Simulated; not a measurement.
# Al2O3 (R-3c): Na_Al, q = +1, part 2 of 2

Aim: the structure, spin and electronic states of Na_Al in Al2O3 (R-3c) with charge +1. The model is a cell of 80 host atoms with 1 Al taken out and 1 Na put in.

Plane-wave PAW DFT, PBEsol; relaxation and single points of a defect supercell at fixed charge in a uniform background.

So far: Starting point; Relaxation, PBEsol.

### Step 3. Levels and charges at this geometry

Level of this step: plane-wave PAW DFT, PBEsol; single point of a charged defect supercell on the structure relaxed with PBEsol; PAW set soft_1.

Defect states can disperse in a cell of this size, so the energy is taken again at a 2×2×2 shifted mesh, on the relaxed structure. This run also reports how far each state near the gap is spread, and the spin density at the nuclei.

The sampling is now a 2×2×2 shifted mesh.

File qp1_M1.point/input.yaml:

```yaml
crystal:
  checkpoint: "../qp1_M1.relax.run"
  host: checkpoint
total_charge: 1
basis:
  ecutwfc: 420
  xc_grid: 2
hamiltonian:
  xc: pbesol
  pseudopotentials: { kind: paw, paw: { folder: soft_1 }, xc_functional: pbe }
kpoints:
  mp_grid: { grid: [2, 2, 2], shift: [0.5, 0.5, 0.5] }
magnetization:
  spin_polarized: true
  initial_magnetization: 1
  spin_locking: { lock_magnetization: hard }
scf:
  occupations: { method: fermi_dirac, width: 0.01 }
  max_iter: 60
output:
  forces: true
  eigenvalues: true
  charged_corrections:
    epsilon: [3.29, 3.29, 3.26]
    static_epsilon: [9.66, 9.66, 11.75]
    defect_position: [0.426023, 0.426023, 0.426023]
  eigenstates: { localisation: true }
  populations: true
  efg: {}
checkpoint:
  read: "../qp1_M1.relax.run"
  write: "../qp1_M1.point.run"
  compress: false
  write_wavefunctions: false
  write_every: 100000
```

Command:

```sh
$ dft run input.yaml --threads 4 --pin off --max-ram 7536MiB --backend cpu --events-out ev --progress --plain --runs-dir out
```

Numbers of over 12 decimals in the logs are rounded to 6 here.

What it wrote:

```text
[...]
crystal.checkpoint: the structure is that of <dir>, a `relax` run, at its step 13: its result, under pbesol at a charge of 1 e; 80 atoms read, 0 with a starting moment; crystal.structure_sha256 for this input is
[...]
Crystal: 80 atoms, lattice volume = 684.717 Å³
Basis set: ecut = 420 eV, 13355 PW (Γ), exchange–correlation on 144×144×144 points (8 copies of the dense FFT grid, shifted against one another)
Bands: 275, of which v1, the nominal top of the filled ones, is band 195 counted from 1 (194 counted from 0)
Symmetry: 1 space group operations
[...]
k-points: 4 of 8 (time reversal used)
[...]
Stability of the state it starts from, as read at its close in the collinear treatment: not read negative (Ritz values of 1 − χ₀K, real part plus size of imaginary part, from 0.82 to 1.1, by its mixing steps under no symmetry); [...]
Starting moments: Σ|m| = 1 μB on 80 of 80 sites; this step starts from the density that it was given
[...]
iter 1 solved again at ethr=3.89e-5 eV; its pass at ethr=3.10e-3 eV (dr2=1.51e-1 eV) is discarded
SCF iter   1: F=—  HF=-44781.131312 eV  |F-HF|=—  |Δ(HF+E_count)|=         —  Δρ=3.35e-3 (↑1.73e-3 ↓3.35e-3)  dr2=1.47e-1  dr2_m=1.96e-2  M=1.000 μB ∫|m|=2.627 μB  β_m=0.30  ethr=3.89e-5  ⟨swp⟩=7.8  Hψ=14974  notcnv=0
[...]
spin=Collinear: Kerker preconditioning applied to the charge; magnetization (m = ρ↑ − ρ↓) channel mixes plain (no charge-response kernel on spin).
SCF iter   2: F=—  HF=-44781.129871 eV  |F-HF|=—  |Δ(HF+E_count)|=   1.44e-3  Δρ=2.77e-3 (↑1.88e-3 ↓2.77e-3)  dr2=1.08e-1  dr2_m=1.45e-2  M=1.000 μB ∫|m|=2.651 μB  β_m=0.25  ethr=3.78e-5  ⟨swp⟩=1.9  Hψ=2762  notcnv=0  defer=80
[...]
SCF iter  18: F=-44781.124329 eV  HF=-44781.124329 eV  |F-HF|=4.02e-9  |Δ(HF+E_count)|=   1.72e-9  Δρ=7.39e-7 (↑5.88e-7 ↓7.39e-7)  dr2=5.85e-9  dr2_m=2.11e-9  M=1.000 μB ∫|m|=2.622 μB  ethr=1.02e-11  ⟨swp⟩=2.2  Hψ=3843  notcnv=0
SCF 1 converged in 18 iterations: F = -44781.124329 eV  dr2 = 5.85e-9
[...]
SCF converged after 18 iterations
[...]
Magnetization: 1.0000 μB (195.0000 up, 194.0000 down)
Absolute magnetization: 2.6282 μB (∫|ρ↑−ρ↓|, with the PAW one-centre terms)
[...]
Per-site moments (μB) at R_I (Å): [(-0.000479863, 0.778599), (0.00350478, 0.852379), (-4.5562182883374455e-5, 0.766008), [... 77 left out ...]
Free energy (F): -44781.124329 eV
[...]
Internal energy: -44781.119807 eV  (E = F + TS)
E sigma→0 (E₀):  -44781.122068 eV
Entropy (-TS):   -0.004522 eV (-0.057 meV/atom)
Fermi energy:    7.487458 (↑ 7.488325, ↓ 7.487440) eV
[...]
--- Forces (eV/Å), atoms counted from 1 ---
  atom   1  Al    -0.04936187     0.06826995     0.01338591
  atom   2  Na    -0.02368328     0.00423261     0.03135794
  [... 15 atoms left out ...]
  atom  18  O      0.04108367    -0.00939029    -0.00350586
  [... 1 atom left out ...]
  atom  20  O     -0.05484149     0.01396283    -0.00663465
  [... 4 atoms left out ...]
  atom  25  O      0.02737115    -0.00419150     0.03649355
  atom  26  O      0.01575940    -0.00025821    -0.00999662
  [... 6 atoms left out ...]
  atom  33  Al    -0.01544847     0.01822344    -0.04731720
  [... 13 atoms left out ...]
  atom  47  O      0.06042808     0.02391213    -0.07805610
  [... 1 atom left out ...]
  atom  49  O     -0.00638777    -0.05423499    -0.01283019
  [... 3 atoms left out ...]
  atom  53  Al     0.05555068     0.04499868    -0.00261637
  [... 27 atoms left out ...]
  max |Σ_I F_I| component: 2.14e-5 eV/Å
--- PAW observables at the nuclei: V_zz in 10²¹ V/m², potentials from the cell's mean, atoms counted from 1 ---
  atom   1  Al V_zz =    +0.426634   η = 0.2364   by run symmetry: allowed
            electrostatic potential = -1231.615885 V   contact ρ = 10081.463985 e/Å³   contact ρ_s (e/Å³): all electrons -0.028164, valence -0.028762
  atom   2  Na V_zz =    +1.315776   η = 0.2631   by run symmetry: allowed
[...]
atom  18  O  V_zz =    +1.805849   η = 0.7285   by run symmetry: allowed
[...]
atom  20  O  V_zz =    +5.925965   η = 0.5993   by run symmetry: allowed
[...]
atom  25  O  V_zz =    -1.678381   η = 0.6253   by run symmetry: allowed
[...]
atom  26  O  V_zz =    +5.391061   η = 0.6554   by run symmetry: allowed
[...]
atom  33  Al V_zz =    +0.513188   η = 0.9536   by run symmetry: allowed
[...]
atom  47  O  V_zz =    -1.793291   η = 0.9041   by run symmetry: allowed
[...]
atom  49  O  V_zz =    +5.616920   η = 0.6336   by run symmetry: allowed
[...]
atom  53  Al V_zz =    +0.592554   η = 0.5736   by run symmetry: allowed
[...]
F Makov-Payne    = n/a  (the rows are of the electrons' constant alone; dft place-levels tells what screens the charge)
[...]
--- Band table (eV; the first three rows and the last of 8) ---
[...]
[... further k-points left out ...]
--- Löwdin populations: 80 sites ---
  site symbol       q [e]    m [muB]
     0     Al      1.7649    -0.0039
     1     Na      8.1535    -0.0010
  [... 15 atoms left out ...]
    17      O      6.7435    -0.1372
  [... 1 atom left out ...]
    19      O      6.6853    -0.3267
  [... 4 atoms left out ...]
    24      O      6.7246     0.1895
    25      O      6.6914     0.3295
  [... 6 atoms left out ...]
    32     Al      1.7507     0.0023
  [... 13 atoms left out ...]
    46      O      6.7376     0.1789
  [... 1 atom left out ...]
    48      O      6.6893     0.3301
  [... 3 atoms left out ...]
    52     Al      1.7506    -0.0046
  [... 27 atoms left out ...]
  spilling = 0.007580 (of n_electrons = 389.000000)
```

The job ended after 2.5 min (4 threads of Arm Neoverse V2, shared host; peak memory 4 GiB; 9.7 min of CPU time).

In the SCF lines HF is the Harris–Foulkes energy and dr2 the Hartree energy of the density residual, in eV; the loop may stop once dr2 is under the threshold and the program's other checks hold. Hψ counts applications of the Hamiltonian.

Under PBEsol at a 2×2×2 shifted mesh the largest force component on this structure is 0.10 eV/Å, so it isn't at rest in these settings.

From eigenstates.tsv, first k-point; energies on the run's zero. The participation number counts the atoms that a state is spread over, of 80; bands count from 0.

```csv
spin,band,energy (eV),occupation,participation,largest share on,share
down,188,7.159,1.00,34.0,O67,0.07
down,189,7.199,1.00,34.6,O18,0.07
down,190,7.235,1.00,34.6,O10,0.06
down,191,7.340,1.00,26.2,O18,0.10
down,192,7.399,1.00,24.7,O49,0.10
down,193,7.474,0.80,8.3,O47,0.31
down,194,7.568,0.00,13.1,O25,0.21
down,195,7.688,0.00,8.1,O26,0.22
down,196,13.882,0.00,78.4,O57,0.02
down,197,15.347,0.00,78.0,O57,0.02
down,198,16.368,0.00,67.8,Al72,0.02
up,189,7.139,1.00,37.5,O56,0.06
up,190,7.181,1.00,33.0,O25,0.08
up,191,7.244,1.00,23.0,O47,0.15
up,192,7.291,1.00,31.3,O25,0.09
up,193,7.343,1.00,36.5,O18,0.06
up,194,7.435,0.99,11.4,O18,0.26
up,195,7.579,0.00,7.2,O20,0.31
up,196,13.870,0.00,78.4,O57,0.02
up,197,15.335,0.00,78.1,O65,0.02
up,198,16.360,0.00,68.0,Al72,0.02
up,199,16.546,0.00,60.7,O29,0.03
```

Valence electrons by atom (Löwdin), nearest atoms first, with the excess over far atoms of the same element, which can also hold differences between inequivalent host sites (the log counts sites from 0):

```csv
atom,distance from the centre (Å),electrons,excess
Na2,0.20,8.153,-
O18,2.10,6.744,-0.018
O47,2.10,6.738,-0.024
O25,2.12,6.725,-0.037
O49,2.14,6.689,-0.072
O20,2.14,6.685,-0.076
O26,2.14,6.691,-0.070
Al1,2.58,1.765,0.029
```

The largest moments in the atoms' spheres: O49 0.26, O26 0.26, O20 -0.26, O80 0.15, O25 0.15, O47 0.14 μB.

From the caveats of place-levels on the PBEsol run of this state at a 2×2×2 shifted mesh, each cut to its opening words:

- charge +1 (1 μB): it parts from the run at its places by a charge that spreads by about 2.2 Å along one vector (1.4 Å or more is wide), by its potential at epsilon [3.29, 3.29, [...]
- charge +1 (1 μB): the far atoms show a dipole or second moment of the defect's charge, for which the correction takes or leaves out 0.06 eV: further moments aren't read, and the [...]
- charge +1 (1 μB): its displacements don't fall off away from the defect: farther atoms stand 0.018 Å off the host's places

### Step 4. Summary of results

| Item | Value |
| --- | --- |
| charge | +1 |
| total moment | 1.00 μB, locked in the input |
| energy over the lowest state of this charge, uncorrected | 0.05 eV |
| energy gained in the first finished relaxation of this state as set up | 4.04 eV, from the randomly displaced start |
| largest displacement from the ideal sites | 0.30 Å |
| neighbours of Na2 | O 2.07, O 2.07, O 2.07, O 2.23, O 2.24, O 2.26 Å |
| move of Na2 off its site | 0.20 Å |
| states at the filling edge | filled in part |
| largest moment in an atom's sphere | 0.26 μB on O49; 2 others come within a tenth of that |

In words: At charge +1 the cell relaxes by 4.04 eV from its start (a figure that depends in part on that start) in its first finished relaxation; after the last one (PBEsol) atoms stand up to 0.30 Å from the ideal sites. place-levels (PBEsol) holds charge +1 at 3 μB (lowest) and 1 μB (0.05 eV over the lowest), and puts (+1/0) at 0.00 eV (with band filling) above the valence top, with a gap of 6.04 eV. Another run of this charge, with another spin or start, lies 0.05 eV lower under PBEsol at a 2×2×2 shifted mesh, a margin that sampling or further relaxation can turn. The energy fell by 4.039 eV from the randomly displaced start; against the sites as typed, O20 ends farthest off, by 0.30 Å, once the mean shift is taken out. Under PBEsol at a 2×2×2 shifted mesh, some levels at the filling edge are filled in part, under a smearing of 0.01 eV. Limits: PBEsol makes the gap too small and tends to spread out bound carriers; force components of up to 0.10 eV/Å remain in a run at the final settings.

[Logs are printed without paths, hosts, clocks, repeated set-up lines and the standing remarks that a program may print on its own settings, such as how far it seeks lower states.]

[Hosts, paths, dates, database ids (printed as entryN), source tags and the programs' standing remarks are cut or masked in the printed files.]

[A defect's name tells the site on which it was built; relaxed atoms can leave that site.]

[For some hosts the program warned that the k-mesh of the response run may be too coarse for force constants and the static dielectric constant; such warnings are not shown here.]
